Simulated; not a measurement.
**Electron–phonon scattering in GePt (Pnma)**

Aim: how strongly do electrons couple to phonons in GePt (Pnma), and what resistivity does that give?

Main program and level: unnamed code; DFT PBE, scalar-relativistic, plane waves, PAW; PAW set soft_1.

The experiments to compare with:

For PtGe (polycrystalline, solid-state reaction), “Strong Electron-Phonon Coupling Superconductivity Induced by a Low-lying Phonon in IrGe” (2018, arxiv:1803.07238) gives, by low-temperature specific heat fit below 6 K: Sommerfeld coefficient γ (normal-state electronic coefficient, per mol formula unit) 1.39 mJ/(mol K²).

This is a report of a sequence of runs, with most program output left out.

## 1. The starting structure

Symmetry: Pnma, No. 62, orthorhombic system. The conventional cell has a = 5.719 Å, b = 3.697 Å, c = 6.084 Å, α = 90.00°, β = 90.00°, γ = 90.00°. Ge has 6 Pt at 2.48 to 2.65 Å nearest. Nearest to Pt lie 6 Ge at 2.48 to 2.65 Å. Farther neighbours are not listed.

Structure file:

```cif
data_structure
_symmetry_space_group_name_H-M 'P 1'
_symmetry_Int_Tables_number 1
_cell_length_a 5.7190
_cell_length_b 3.6970
_cell_length_c 6.0840
_cell_angle_alpha 90.000
_cell_angle_beta 90.000
_cell_angle_gamma 90.000
_cell_volume 128.63
loop_
_atom_site_label
_atom_site_type_symbol
_atom_site_fract_x
_atom_site_fract_y
_atom_site_fract_z
_atom_site_occupancy
Ge1 Ge 0.18500 0.25000 0.59000 1
Ge2 Ge 0.31500 0.75000 0.09000 1
Ge3 Ge 0.68500 0.25000 0.91000 1
Ge4 Ge 0.81500 0.75000 0.41000 1
Pt5 Pt 0.99950 0.25000 0.19080 1
Pt6 Pt 0.50050 0.75000 0.69080 1
Pt7 Pt 0.49950 0.25000 0.30920 1
Pt8 Pt 0.00050 0.75000 0.80920 1
```

## 2. Rough relaxation

The start is far from rest, so a relaxation with loose thresholds does the first part.

input.yaml

```yaml
crystal:
  lattice:
    - [5.719, 0.0, 0.0]
    - [0.0, 3.697, 0.0]
    - [0.0, 0.0, 6.084]
  atoms:
    - { symbol: Ge, position: [0.185, 0.25, 0.59] }
    - { symbol: Ge, position: [0.315, 0.75, 0.09] }
    - { symbol: Ge, position: [0.685, 0.25, 0.91] }
    - { symbol: Ge, position: [0.815, 0.75, 0.41] }
    - { symbol: Pt, position: [0.9995, 0.25, 0.1908] }
    - { symbol: Pt, position: [0.5005, 0.75, 0.6908] }
    - { symbol: Pt, position: [0.4995, 0.25, 0.3092] }
    - { symbol: Pt, position: [0.0005, 0.75, 0.8092] }
kpoints:
  mp_grid: { grid: [4, 6, 4] }
hamiltonian:
  xc: pbe
  pseudopotentials: { kind: paw, paw: { folder: soft_1 } }
scf:
  occupations: { method: gaussian, width: 0.1 }
output:
  forces: true
  stress: true
  eigenvalues: true
relax:
  adjacent_minimum: "off"
  f_tol: 0.05
  max_steps: 80
  cell: { stress_tol: 0.5 }
```

Command:

```
$ dft run input.yaml --threads 16 --pin off --max-ram 92160MiB --backend cuda --events-out ev --progress --plain --runs-dir out --max-vram 78GiB
```

The job ended after 3.9 s (1 × NVIDIA GB200 with 16 threads of Arm Neoverse V2, shared host; peak memory 1.2 GiB).

Relaxation path:

```csv
step,energy less that of the first step (eV),largest force component (eV/Å),pressure (GPa),volume (Å³)
1,0.0000,0.1016,8.30,128.63
2,-0.0747,0.0509,-4.46,139.75
3,-0.1500,0.0197,-0.50,135.47
4,-0.1517,0.0152,0.09,134.84
5,-0.1546,0.0153,0.08,134.84
```

The log counts 1 steps on a newly chosen plane-wave basis, not all of them marked here; energy and pressure can jump at such steps.

The run keeps the 8 symmetry operations that it works with, so distortions that break them were not tested.

```csv
"conventional cell, symmetrised",before,after,change
a (Å),5.719,5.830,+1.9 %
b (Å),3.697,3.744,+1.3 %
c (Å),6.084,6.177,+1.5 %
volume (Å³/atom),16.08,16.86,+4.8 %
```

The atoms that moved most (Å, as changes of fractional coordinates times the final cell):

```csv
atom,dx,dy,dz,length
Ge2,-0.005,0.000,-0.013,0.014
Ge3,0.005,0.000,0.013,0.014
Ge4,-0.005,0.000,0.013,0.014
Ge1,0.005,0.000,-0.013,0.014
Pt7,-0.010,0.000,-0.009,0.013
Pt6,0.010,0.000,0.009,0.013
Pt8,0.010,0.000,-0.009,0.013
Pt5,-0.010,0.000,0.009,0.013
```

Numbers from this step:

- pressure: 0.08061 GPa
- volume per atom: 16.86 Å³/atom
- metallic on mesh: yes
- gap on the k-mesh: 0 eV

The largest force is now 0.015 eV/Å and the largest stress component 0.13 GPa.

## 3. Relaxing cell and atoms

The structure is brought to rest under this functional.

input.yaml

```yaml
crystal:
  lattice:
    - [5.8302127945, 0.0, 0.0]
    - [0.0, 3.7444242229, 0.0]
    - [0.0, 0.0, 6.176630679]
  atoms:
    - { symbol: Ge, position: [0.185800514, 0.25, 0.5879199277] }
    - { symbol: Ge, position: [0.314199486, 0.75, 0.0879199277] }
    - { symbol: Ge, position: [0.685800514, 0.25, 0.9120800723] }
    - { symbol: Ge, position: [0.814199486, 0.75, 0.4120800723] }
    - { symbol: Pt, position: [0.9978672101, 0.25, 0.1922048343] }
    - { symbol: Pt, position: [0.5021327899, 0.75, 0.6922048343] }
    - { symbol: Pt, position: [0.4978672101, 0.25, 0.3077951657] }
    - { symbol: Pt, position: [0.0021327899, 0.75, 0.8077951657] }
kpoints:
  mp_grid: { grid: [4, 8, 4] }
hamiltonian:
  xc: pbe
  pseudopotentials: { kind: paw, paw: { folder: soft_1 } }
scf:
  occupations: { method: gaussian, width: 0.1 }
output:
  forces: true
  stress: true
  eigenvalues: true
relax:
  adjacent_minimum: "off"
  f_tol: 0.005
  max_steps: 80
  cell: { stress_tol: 0.05 }
```

The job ended after 4.1 s (1 × NVIDIA GB200 with 16 threads; peak memory 1.2 GiB).

Step by step:

```csv
step,energy less that of the first step (eV),largest force component (eV/Å),pressure (GPa),volume (Å³)
1,0.0000,0.0285,0.07,134.84
2,-0.0007,0.0163,-0.10,135.11
3,-0.0009,0.0022,0.03,134.96
4,-0.0009,0.0019,0.00,134.99
5,-0.0010,0.0019,0.00,134.99
```

The log counts 1 steps on a newly chosen plane-wave basis, not all of them marked here; energy and pressure can jump at such steps.

```csv
"conventional cell, symmetrised",before,after,change
a (Å),5.830,5.818,-0.2 %
b (Å),3.744,3.759,+0.4 %
c (Å),6.177,6.172,-0.1 %
volume (Å³/atom),16.86,16.87,+0.1 %
```

Numbers from this step:

```yaml
pressure: 5.47e-4 GPa
volume_per_atom: 16.87 Å³/atom
```

The largest force is now 0.0019 eV/Å and the largest stress component 0.013 GPa.

## 4. Relaxing tightly for phonons

Residual forces and stress shift phonon frequencies, so the cell is relaxed again, with tight thresholds and the mesh and smearing of this input.

input.yaml

```yaml
crystal:
  lattice:
    - [5.818247821, 0.0, 0.0]
    - [0.0, 3.7590262151, 0.0]
    - [0.0, 0.0, 6.1720570825]
  atoms:
    - { symbol: Ge, position: [0.1866438892, 0.25, 0.5888249373] }
    - { symbol: Ge, position: [0.3133561108, 0.75, 0.0888249373] }
    - { symbol: Ge, position: [0.6866438892, 0.25, 0.9111750627] }
    - { symbol: Ge, position: [0.8133561108, 0.75, 0.4111750627] }
    - { symbol: Pt, position: [0.9976311791, 0.25, 0.1926281701] }
    - { symbol: Pt, position: [0.5023688209, 0.75, 0.6926281701] }
    - { symbol: Pt, position: [0.4976311791, 0.25, 0.3073718299] }
    - { symbol: Pt, position: [0.0023688209, 0.75, 0.8073718299] }
kpoints:
  mp_grid: { grid: [5, 8, 5] }
hamiltonian:
  xc: pbe
  pseudopotentials: { kind: paw, paw: { folder: soft_1 } }
scf:
  occupations: { method: methfessel_paxton, width: 0.2 }
output:
  forces: true
  stress: true
  eigenvalues: true
relax:
  adjacent_minimum: "off"
  f_tol: 0.001
  max_steps: 60
  cell: { stress_tol: 0.01 }
```

It took 3.9 s on 1 × NVIDIA GB200 with 16 threads; peak memory 1.2 GiB; 23 s of CPU time.

The steps of the relaxation:

```csv
step,energy less that of the first step (eV),largest force component (eV/Å),pressure (GPa),volume (Å³)
1,0.0000,0.0277,0.01,134.99
2,-0.0004,0.0181,0.08,134.83
3,-0.0006,0.0010,-0.04,134.98
4,-0.0006,0.0006,0.00,134.95
5,-0.0006,0.0006,0.00,134.95
```

The log counts 1 steps on a newly chosen plane-wave basis, not all of them marked here; energy and pressure can jump at such steps.

```csv
"conventional cell, symmetrised",before,after,change
a (Å),5.818,5.811,-0.1 %
b (Å),3.759,3.768,+0.2 %
c (Å),6.172,6.163,-0.1 %
volume (Å³/atom),16.87,16.87,-0.0 %
```

The relaxed structure:

```cif
data_structure
_symmetry_space_group_name_H-M 'P 1'
_symmetry_Int_Tables_number 1
_cell_length_a 5.8106
_cell_length_b 3.7684
_cell_length_c 6.1629
_cell_angle_alpha 90.000
_cell_angle_beta 90.000
_cell_angle_gamma 90.000
_cell_volume 134.95
loop_
_atom_site_label
_atom_site_type_symbol
_atom_site_fract_x
_atom_site_fract_y
_atom_site_fract_z
_atom_site_occupancy
Ge1 Ge 0.18621 0.25000 0.58914 1
Ge2 Ge 0.31379 0.75000 0.08914 1
Ge3 Ge 0.68621 0.25000 0.91086 1
Ge4 Ge 0.81379 0.75000 0.41086 1
Pt5 Pt 0.99791 0.25000 0.19212 1
Pt6 Pt 0.50209 0.75000 0.69212 1
Pt7 Pt 0.49791 0.25000 0.30788 1
Pt8 Pt 0.00209 0.75000 0.80788 1
```

Numbers from this step:

```
pressure : 0.003393 GPa
```

The largest force is now 6.4e-4 eV/Å and the largest stress component 0.0071 GPa, small enough for phonons.

## 5. Electron–phonon run: q 2×3×2, k 6×9×4, scattering 8×12×8

Phonons, couplings and the Boltzmann equation in one run.

input.yaml

```yaml
crystal:
  lattice:
    - [5.8106294146, 0.0, 0.0]
    - [0.0, 3.7683646212, 0.0]
    - [0.0, 0.0, 6.1629490459]
  atoms:
    - { symbol: Ge, position: [0.1862134098, 0.25, 0.5891374101] }
    - { symbol: Ge, position: [0.3137865902, 0.75, 0.0891374101] }
    - { symbol: Ge, position: [0.6862134098, 0.25, 0.9108625899] }
    - { symbol: Ge, position: [0.8137865902, 0.75, 0.4108625899] }
    - { symbol: Pt, position: [0.9979138969, 0.25, 0.1921197429] }
    - { symbol: Pt, position: [0.5020861031, 0.75, 0.6921197429] }
    - { symbol: Pt, position: [0.4979138969, 0.25, 0.3078802571] }
    - { symbol: Pt, position: [0.0020861031, 0.75, 0.8078802571] }
kpoints:
  mp_grid: { grid: [6, 9, 4] }
hamiltonian:
  xc: pbe
  pseudopotentials: { kind: paw, paw: { folder: soft_1 } }
scf:
  occupations: { method: methfessel_paxton, width: 0.2 }
output:
  eigenvalues: true
phonons:
  method: dfpt
  qmesh: [2, 3, 2]
  temperatures: { t_max: 1000, t_step: 50 }
  qpath:
    path:
      - [[0.0, 0.0, 0.0], [0.5, 0.0, 0.0], [0.5, 0.5, 0.0], [0.0, 0.5, 0.0], [0.0, 0.0, 0.0], [0.0, 0.0, 0.5], [0.5, 0.0, 0.5], [0.5, 0.5, 0.5], [0.0, 0.5, 0.5], [0.0, 0.0, 0.5]]
      - [[0.5, 0.0, 0.0], [0.5, 0.0, 0.5]]
    npoints: 6
  electrical_resistivity:
    mesh: [8, 12, 8]
    temperatures: [20.0, 50.0, 80.0, 100.0, 150.0, 200.0, 273.0, 300.0, 400.0, 500.0, 600.0, 800.0]
  superconductivity: { mesh: [8, 12, 8] }
```

It took 2.3 min on 1 × NVIDIA GB200 with 16 threads; peak memory 7.4 GiB; 17 min of CPU time.

Numbers from this step:

```yaml
zero_point_energy: 0.1958 eV/cell
share_of_imaginary_modes_in_the_plain_interpolation_between_solved_wavevectors: 0
highest_frequency_solved_or_plainly_interpolated: 240.3 cm⁻¹
debye_temperature_second_moment: 269 K
resistivity_at_300_k: 25.58 μΩ cm, mean of the axes
coupling_constant_lambda: 0.3787
density_of_states_at_the_fermi_level: 1.075 states/eV a spin and cell
log_mean_phonon_energy_omega_log: 9.992 meV
transport_coupling_constant_lambda_tr: 0.4616, 0.37, 0.3879 (xx, yy, zz)
drude_plasma_energy: 4.091, 4.834, 4.119 eV (xx, yy, zz)
resistivity_times_mean_free_path: 19.16, 16.07, 20.12 × 10⁻¹⁶ Ω m² (xx, yy, zz)
second_moment_phonon_energy_omega: 12.31 meV
```

Some points of the scattering mesh along the symmetry lines, up to three branches each (those of largest λ), at most 39 rows; the frequencies are those of the scattering step, which can differ from the solved and plainly interpolated ones; single rows converge slowly. Mode couplings:

```csv
q1,q2,q3,branch,ħω (meV),λ_q,half width (meV)
0.5,0.5,0,1,8.29,0.0559,0.013
0.5,0.5,0,2,8.29,0.0559,0.013
0.5,0.5,0,3,8.29,0.0559,0.013
0.5,0.0833,0.5,1,6.17,0.0496,0.00638
0.5,0.0833,0.5,2,6.17,0.0496,0.00638
0.5,0.0833,0.5,9,12.39,0.0315,0.0163
0,0.4167,0.5,1,7.48,0.0163,0.00309
0,0.4167,0.5,5,10.08,0.0221,0.00758
0,0.4167,0.5,6,10.08,0.0221,0.00758
0.5,0,0.5,1,5.94,0.0473,0.00563
0.5,0,0.5,2,5.94,0.0473,0.00563
0.5,0,0.5,9,12.43,0.0378,0.0198
```

By its own test the run is not converged in the mesh. λ = 0.379 and 25.6 μΩ cm at 300 K. By the run's own test λ moves by 9 % between its two finest scattering meshes.

[end of part 1 of 2]

[Logs are printed without paths, hosts, clocks, repeated set-up lines and the standing remarks that a program may print on its own settings, such as how far it seeks lower states.]

[Hosts, paths, dates, database ids (printed as entryN), source tags and the programs' standing remarks are cut or masked in the printed files.]
